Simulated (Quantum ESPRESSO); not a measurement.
# Angle-resolved view of trilayer P, part 4 of 5

Aim: the bands that angle-resolved photoemission would see on trilayer P, and the vacuum level.

Quantum ESPRESSO 7.5; DFT, PBEsol, plane waves, ultrasoft GBRV pseudopotentials, scalar-relativistic.

So far: The structure; Relaxation; Self-consistent run; Planar potential and vacuum level; Projected DOS and spectra.

**5. Projected DOS and spectra (continued)**

The intensity has structure finer than the step of the table below, so its rows give means over 1 eV, whole bins alone (the curve runs from -16.3 to 1.38 eV). Peaks (eV: height): P K-beta -3.7: 99.9; P K-beta, E along x -3.7: 111; P K-beta, E along y -4.0: 96.7; P K-beta, E along z -1.9: 138; P L2,3 -13.0: 100.0, -9.9: 97.9, -1.9: 43.2.

Shapes are the site's partial DOS without matrix elements, which overweights lines from ligand s bands. The intensity by emission energy less the core level's binding energy, zero at the Fermi level; means over each step; values in % of the unpolarised maximum:

```csv
emission energy less the core level's binding energy (eV),P K-beta,"P K-beta, E along x","P K-beta, E along y","P K-beta, E along z","P L2,3"
-15,9.44,10.1,9.68,8.56,64.1
-14,13.2,14.1,14.6,10.8,84.3
-13,15.1,14.6,18.5,12.1,96.7
-12,13.7,11.7,18.3,10.9,67.1
-11,16.8,14.5,22.3,13.6,60.4
-10,24.5,24.6,26.5,22.5,92.4
-9,23.8,25.2,22.9,23.2,67.0
-8,25.6,26.3,23.9,26.5,39.9
-7,46.7,45.8,49.9,44.4,30.3
-6,77.9,77.2,87.1,69.3,30.8
-5,84.3,86.7,87.8,78.2,36.5
-4,96.1,105,93.7,89.3,35.2
-3,92.2,99.0,76.0,102,30.9
-2,88.1,87.7,45.2,131,41.2
-1,49.8,52.0,17.6,79.7,20.8
0,14.6,14.2,6.55,22.0,3.59
```

Recipe: projected DOS times atomic cross section and asymmetry factor (linear light, 30° from the polarisation), occupied states only, Fermi edge at 300 K, a Lorentzian width of 0.2 eV growing by 0.08 eV per eV of binding energy, and a resolution of 0.2 eV. Each atom is damped by exp[−depth/(λ cos θ)], θ = 45° from the normal, λ from the universal curve. Curves are cut 10 eV under the photon energy, above any shell that the free atom's threshold puts out of reach, or at the lower edge of the window: 11.2 eV at 21.2 eV, 16.3 eV at 100 eV, 16.3 eV at 250 eV, 16.3 eV at 1486.7 eV and 16.3 eV at 5950 eV. Matrix elements of the solid and inelastic losses aren't modelled, nor non-dipole terms, which matter above 3 keV.

How the area divides among the shells (%):

```csv
shell,21.2 eV,100 eV,250 eV,1486.7 eV,5950 eV
P 3s,5.7,34.7,40.4,75.2,93.3
P 3p,94.3,65.3,59.6,24.8,6.7
```

Cross sections used, in Mb an electron:

```csv
shell,21.2 eV,100 eV,250 eV,1486.7 eV,5950 eV
P 3s,0.075,0.097,0.023,7.5e-4,2.4e-5
P 3p,0.40,0.10,0.019,1.6e-4,1.5e-6
```

The DOS rests on a finite mesh, so a small value at the Fermi level is uncertain. At the Fermi level the DOS is 1.25 states/eV a cell, and on the broadened curves P 3p holds 83 % of the total there.

**6. Bands by layer**

The bands are solved at chosen points on the fixed potential, and their plane-wave coefficients give each state's share by layer.

File bands.in:

```
&control
  calculation = 'bands'
  prefix = 'pes'
  outdir = './tmp'
  pseudo_dir = './pp'
  verbosity = 'high'
/
&system
  ibrav = 0
  nat = 12
  ntyp = 1
  ecutwfc = 40.0
  ecutrho = 200.0
  occupations = 'smearing'
  nbnd = 43
  smearing = 'fd'
  degauss = 0.00147
/
&electrons
  conv_thr = 7.2e-08
  mixing_beta = 0.3
  electron_maxstep = 120
  mixing_mode = 'local-TF'
  diago_full_acc = .true.
/
ATOMIC_SPECIES
P 30.9738 p_pbesol_v1.5.uspp.F.UPF
CELL_PARAMETERS angstrom
 4.379300180 0.000000000 0.000000000
 0.000000000 3.316400230 0.000000000
 0.000000000 0.000000000 27.614767740
ATOMIC_POSITIONS crystal
P 0.419008630 0.000000000 0.717199360
P 0.080991370 0.500000000 0.717199360
P 0.920115640 0.500000000 0.640220850
P 0.579884360 0.000000000 0.640220850
P 0.420475570 0.500000000 0.538575750
P 0.079524430 0.000000000 0.538575750
P 0.920475570 0.000000000 0.461424250
P 0.579524430 0.500000000 0.461424250
P 0.420115640 0.000000000 0.359779150
P 0.079884360 0.500000000 0.359779150
P 0.919008630 0.500000000 0.282800640
P 0.580991370 0.000000000 0.282800640
K_POINTS crystal
36
 0.50000000 0.00000000 0.00000000 1
 0.43750000 0.00000000 0.00000000 1
 0.37500000 0.00000000 0.00000000 1
 0.31250000 0.00000000 0.00000000 1
 0.25000000 0.00000000 0.00000000 1
 0.18750000 0.00000000 0.00000000 1
 ! [... 28 more points ...]
 0.50000000 0.10000000 0.00000000 1
 0.50000000 0.05000000 0.00000000 1
```

Started as:

```bash
> OMP_NUM_THREADS=1 mpirun -n 4 pw.x -nk 4 -in bands.in > bands.out
```

What it wrote:

```text
[banner, memory and clock lines left out]
Program PWSCF v.7.5 starts

          URL

     Atomic positions and unit cell read from directory:
     ./tmp/pes.save/

     Message from routine setup:
     using ibrav=0 with symmetry is DISCOURAGED, use correct ibrav instead

     G-vector sticks info

     bravais-lattice index     =            0
     lattice parameter (alat)  =       8.2757  a.u.
     unit-cell volume          =    2706.5101 (a.u.)^3
     number of atoms/cell      =           12
     number of atomic types    =            1
     number of electrons       =        60.00
     number of Kohn-Sham states=           43
     kinetic-energy cutoff     =      40.0000  Ry
     charge density cutoff     =     200.0000  Ry
     Exchange-correlation= SLA  PW   PSX  PSC
                           (   1   4  10   8   0   0   0)

     celldm(1)=   8.275678  celldm(2)=   0.000000  celldm(3)=   0.000000
     celldm(4)=   0.000000  celldm(5)=   0.000000  celldm(6)=   0.000000

     crystal axes: (cart. coord. in units of alat)
               a(1) = (   1.000000   0.000000   0.000000 )
               a(2) = (   0.000000   0.757290   0.000000 )
               a(3) = (   0.000000   0.000000   6.305749 )

     reciprocal axes: (cart. coord. in units 2 pi/alat)
               b(1) = (  1.000000  0.000000  0.000000 )
               b(2) = (  0.000000  1.320498  0.000000 )
               b(3) = (  0.000000  0.000000  0.158585 )

     PseudoPot. # 1 for P  read from file:
     ./pp/p_pbesol_v1.5.uspp.F.UPF
     Pseudo is Ultrasoft + core correction, Zval =  5.0
     Generated by new atomic code, or converted to UPF format
     Using radial grid of  903 points,  6 beta functions with:
                l(1) =   0
                l(2) =   0
                l(3) =   1
                l(4) =   1
                l(5) =   2
                l(6) =   2
     Q(r) pseudized with  8 coefficients,  rinner =    1.300   1.300   1.300
                                                       1.300   1.300

     atomic species   valence    mass     pseudopotential
     P                 5.00    30.97380     P ( 1.00)

      8 Sym. Ops., with inversion, found ( 4 have fractional translation)

                                    s                        frac. trans.

      isym =  1     identity

 cryst.   s( 1) = (     1          0          0      )
                  (     0          1          0      )
                  (     0          0          1      )

 cart.    s( 1) = (  1.0000000  0.0000000  0.0000000 )
                  (  0.0000000  1.0000000  0.0000000 )
                  (  0.0000000  0.0000000  1.0000000 )

      isym =  2     180 deg rotation - cart. axis [0,0,1]

 cryst.   s( 2) = (    -1          0          0      )    f =(  0.5000000 )
                  (     0         -1          0      )       (  0.5000000 )
                  (     0          0          1      )       (  0.0000000 )

 cart.    s( 2) = ( -1.0000000  0.0000000  0.0000000 )    f =(  0.5000000 )
                  (  0.0000000 -1.0000000  0.0000000 )       (  0.3786450 )
                  (  0.0000000  0.0000000  1.0000000 )       (  0.0000000 )

      isym =  3     180 deg rotation - cart. axis [0,1,0]

 cryst.   s( 3) = (    -1          0          0      )
                  (     0          1          0      )
                  (     0          0         -1      )

 cart.    s( 3) = ( -1.0000000  0.0000000  0.0000000 )
                  (  0.0000000  1.0000000  0.0000000 )
                  (  0.0000000  0.0000000 -1.0000000 )

      isym =  4     180 deg rotation - cart. axis [1,0,0]

 cryst.   s( 4) = (     1          0          0      )    f =( -0.5000000 )
                  (     0         -1          0      )       (  0.5000000 )
                  (     0          0         -1      )       (  0.0000000 )

 cart.    s( 4) = (  1.0000000  0.0000000  0.0000000 )    f =( -0.5000000 )
                  (  0.0000000 -1.0000000  0.0000000 )       (  0.3786450 )
                  (  0.0000000  0.0000000 -1.0000000 )       (  0.0000000 )

      isym =  5     inversion

 cryst.   s( 5) = (    -1          0          0      )
                  (     0         -1          0      )
                  (     0          0         -1      )

 cart.    s( 5) = ( -1.0000000  0.0000000  0.0000000 )
                  (  0.0000000 -1.0000000  0.0000000 )
                  (  0.0000000  0.0000000 -1.0000000 )

      isym =  6     inv. 180 deg rotation - cart. axis [0,0,1]

 cryst.   s( 6) = (     1          0          0      )    f =( -0.5000000 )
                  (     0          1          0      )       ( -0.5000000 )
                  (     0          0         -1      )       (  0.0000000 )

 cart.    s( 6) = (  1.0000000  0.0000000  0.0000000 )    f =( -0.5000000 )
                  (  0.0000000  1.0000000  0.0000000 )       ( -0.3786450 )
                  (  0.0000000  0.0000000 -1.0000000 )       (  0.0000000 )

      isym =  7     inv. 180 deg rotation - cart. axis [0,1,0]

 cryst.   s( 7) = (     1          0          0      )
                  (     0         -1          0      )
                  (     0          0          1      )

 cart.    s( 7) = (  1.0000000  0.0000000  0.0000000 )
                  (  0.0000000 -1.0000000  0.0000000 )
                  (  0.0000000  0.0000000  1.0000000 )

[...]
10        P      tau(  10) = (  0.0798844  0.5000000  0.3597791  )
        11        P      tau(  11) = (  0.9190086  0.5000000  0.2828006  )
        12        P      tau(  12) = (  0.5809914  0.0000000  0.2828006  )

     number of k points=    36  Fermi-Dirac smearing, width (Ry)=  0.0015
                       cart. coord. in units 2pi/alat
        k(    1) = (   0.5000000   0.0000000   0.0000000), wk =   0.0555556
        k(    2) = (   0.4375000   0.0000000   0.0000000), wk =   0.0555556
        k(    3) = (   0.3750000   0.0000000   0.0000000), wk =   0.0555556
        k(    4) = (   0.3125000   0.0000000   0.0000000), wk =   0.0555556
        k(    5) = (   0.2500000   0.0000000   0.0000000), wk =   0.0555556
        k(    6) = (   0.1875000   0.0000000   0.0000000), wk =   0.0555556
        k(    7) = (   0.1250000   0.0000000   0.0000000), wk =   0.0555556
        k(    8) = (   0.0625000   0.0000000   0.0000000), wk =   0.0555556
        k(    9) = (   0.0000000   0.0000000   0.0000000), wk =   0.0555556
        k(   10) = (   0.0000000   0.0660249   0.0000000), wk =   0.0555556
[...]
cryst. coord.
[...]
k(   32) = (   0.5000000   0.2500000   0.0000000), wk =   0.0555556
        k(   33) = (   0.5000000   0.2000000   0.0000000), wk =   0.0555556
        k(   34) = (   0.5000000   0.1500000   0.0000000), wk =   0.0555556
        k(   35) = (   0.5000000   0.1000000   0.0000000), wk =   0.0555556
        k(   36) = (   0.5000000   0.0500000   0.0000000), wk =   0.0555556

     Dense  grid:   129311 G-vectors     FFT dimensions: (  40,  30, 240)

     Smooth grid:    92559 G-vectors     FFT dimensions: (  36,  30, 216)

     Dynamical RAM for                 wfc:       7.59 MB

     Dynamical RAM for     wfc (w. buffer):       7.59 MB

     Dynamical RAM for           str. fact:       1.97 MB

     Dynamical RAM for           local pot:       0.00 MB

     Dynamical RAM for          nlocal pot:      38.11 MB

     Dynamical RAM for                qrad:       1.14 MB

     Dynamical RAM for          rho,v,vnew:      12.51 MB

     Dynamical RAM for           G-vectors:       8.11 MB

     Dynamical RAM for          h,s,v(r/c):       0.34 MB

     Dynamical RAM for          <psi|beta>:       0.14 MB

     Dynamical RAM for                 psi:      15.17 MB

     Dynamical RAM for                hpsi:      15.17 MB

     Dynamical RAM for                spsi:      15.17 MB

     Dynamical RAM for      wfcinit/wfcrot:      15.21 MB

     Dynamical RAM for           addusdens:      99.15 MB

     The potential is recalculated from file :
     ./tmp/pes.save/charge-density

     negative rho (up, down):  3.872E-04 0.000E+00
     Starting wfcs are   48 randomized atomic wfcs

     Band Structure Calculation
     Davidson diagonalization with overlap

     Computing kpt #:     1  of     9 on this pool

     Computing kpt #:     2  of     9 on this pool

     Computing kpt #:     3  of     9 on this pool
     c_bands:  1 eigenvalues not converged

     Computing kpt #:     4  of     9 on this pool

     Computing kpt #:     5  of     9 on this pool

     Computing kpt #:     6  of     9 on this pool
     c_bands:  1 eigenvalues not converged

     Computing kpt #:     7  of     9 on this pool

     Computing kpt #:     8  of     9 on this pool

     Computing kpt #:     9  of     9 on this pool

     ethr =  1.20E-10,  avg # of iterations = 99.8

     End of band structure calculation

          k = 0.5000 0.0000 0.0000 ( 11528 PWs)   bands (ev):

   -12.1990 -12.1990 -12.1060 -12.1060 -12.0351 -12.0351  -7.3673  -7.3673
    -6.8786  -6.8786  -6.4183  -6.4183  -2.4256  -2.4256  -1.3956  -1.3956
    -0.8643  -0.8643  -0.8192  -0.8192  -0.7819  -0.7819  -0.3310  -0.3310
     0.7350   0.7350   1.0339   1.0339   1.0872   1.0872   3.6824   3.6824
     3.7510   3.7510   3.8293   3.8293   4.7928   4.7928   5.0922   5.0922
     5.1529   5.1529   5.3312

          k = 0.4375 0.0000 0.0000 ( 11538 PWs)   bands (ev):

   -12.4954 -12.3787 -12.2890 -11.8825 -11.8153 -11.7914  -7.6063  -7.1823
    -7.0118  -6.7491  -6.5137  -6.0698  -2.7552  -2.0678  -1.7319  -1.0758
    -1.0354  -1.0068  -0.9494  -0.6681  -0.6505  -0.6295  -0.6294  -0.1754
     0.4104   0.5178   0.5766   1.2350   1.4391   1.5157   3.5067   3.6349
     3.6896   3.7328   3.8086   3.8620   4.6541   4.8794   4.9677   5.0648
     5.0705   5.2746   5.3849

          k = 0.3750 0.0000 0.0000 ( 11548 PWs)   bands (ev):

[...]
5.1467   5.3549   5.5749

          k = 0.3125 0.0000 0.0000 ( 11567 PWs)   bands (ev):

[...]
4.8623   5.3493   5.7243

          k = 0.2500 0.0000 0.0000 ( 11575 PWs)   bands (ev):

[...]
4.8664   4.8718   6.1450

          k = 0.1875 0.0000 0.0000 ( 11605 PWs)   bands (ev):

[...]
4.9486   4.9749   6.4016

          k = 0.1250 0.0000 0.0000 ( 11609 PWs)   bands (ev):

[...]
5.0836   5.1473   6.3215

          k = 0.0625 0.0000 0.0000 ( 11621 PWs)   bands (ev):

[...]
5.1951   5.2960   6.2205

          k = 0.0000 0.0000 0.0000 ( 11629 PWs)   bands (ev):

[...]
5.2388   5.3546   6.1826

          k = 0.0000 0.0660 0.0000 ( 11617 PWs)   bands (ev):

[...]
5.0555   5.1831   6.2245

[...]
k = 0.5000 0.3301 0.0000 ( 11526 PWs)   bands (ev):

[...]
6.4122   6.4122   7.0263

          k = 0.5000 0.2641 0.0000 ( 11552 PWs)   bands (ev):

[...]
6.6013   6.6013   6.6919

          k = 0.5000 0.1981 0.0000 ( 11560 PWs)   bands (ev):

[...]
5.8907   5.8907   6.1245

          k = 0.5000 0.1320 0.0000 ( 11548 PWs)   bands (ev):

[...]
5.2899   5.2899   5.7254

          k = 0.5000 0.0660 0.0000 ( 11534 PWs)   bands (ev):

   -12.1705 -12.1705 -12.0776 -12.0776 -12.0067 -12.0067  -7.3485  -7.3485
    -6.8622  -6.8622  -6.4054  -6.4054  -2.4080  -2.4080  -1.4408  -1.4408
    -1.1604  -1.1604  -1.1338  -1.1338  -1.0476  -1.0476  -0.2909  -0.2909
     0.8937   0.8937   1.1227   1.1227   1.1375   1.1375   3.7873   3.7873
     3.9012   3.9012   3.9680   3.9680   4.8704   4.8704   4.9197   4.9197
     5.1530   5.1530   5.4824

     XML data file, pseudopotentials, collected wavefunctions

                                        0.00s GPU  (    1000 calls)
```

The job ended after 90 s (4 MPI ranks of AMD EPYC 9R45, shared host).

A(k,E), total over k along the path and E. Zero: Fermi level.

Values in eV⁻¹, 12 rows by 16 columns, each cell a mean:
```
2.6 4.4 4.2 3.7 4.3 2.3 5.7 2.3 3.1 3.8 6.7 6.3 4.6 4.9 7.2 3.3
6.6 6.9 5.8 3.6 3.6 2.8 3.8 6.1 4.1 4.4 1.2 0.6 0.6 0.4 0.5 5.6
0.2 0.5 1.5 4.1 2.7 2.7 3.0 5.8 6.3 2.4 0.1 0.1 0.1 0.1 0.1 0.2
1.1 2.8 1.3 1.4 1.7 1.7 0.7 0.2 0.2 0.1 0.1 0.1 0.1 0.1 0.2 0.2
4.2 2.2 3.5 1.3 1.5 2.6 2.1 0.2 0.2 1.0 0.9 0.4 1.6 2.6 5.4 6.7
2.4 2.6 4.8 4.9 2.5 2.1 4.0 3.9 4.2 5.3 5.8 6.3 2.8 2.9 1.9 1.0
7.9 5.1 1.3 2.3 4.0 2.3 3.0 6.6 4.9 0.8 0.4 0.3 2.1 3.5 2.0 5.5
2.8 5.9 5.2 2.5 1.1 2.4 3.6 3.3 5.0 3.9 0.3 0.1 3.0 2.4 3.6 4.6
2.0 1.3 3.4 4.6 6.0 3.3 1.4 0.8 0.5 2.7 4.3 2.6 3.0 1.8 5.4 2.6
0.4 1.2 2.2 2.9 4.5 5.3 5.3 5.8 6.7 5.4 6.5 8.3 2.2 2.3 2.3 0.1
0.0 0.1 0.5 2.3 2.1 4.3 1.3 0.2 0.2 1.3 2.8 3.5 4.7 4.8 0.1 0.0
0.0 0.9 2.8 1.1 1.1 0.7 1.4 0.0 0.0 0.1 0.1 0.1 1.1 0.3 0.0 0.0
```
Columns: k along the path (Å⁻¹) from 0 to 3.33; rows upwards: E (eV) from -7.7 to 2.38.

[end of part 4 of 5]

[Logs are printed without paths, hosts, clocks, repeated set-up lines and the standing remarks that a program may print on its own settings, such as how far it seeks lower states.]

[Hosts, paths, dates, database ids (printed as entryN), source tags and the programs' standing remarks are cut or masked in the printed files.]

[Maps of the electrostatic potential energy from the unnamed code leave out the sawtooth potential of an applied field or a dipole correction, so their vacuum need not be flat; work functions include it.]
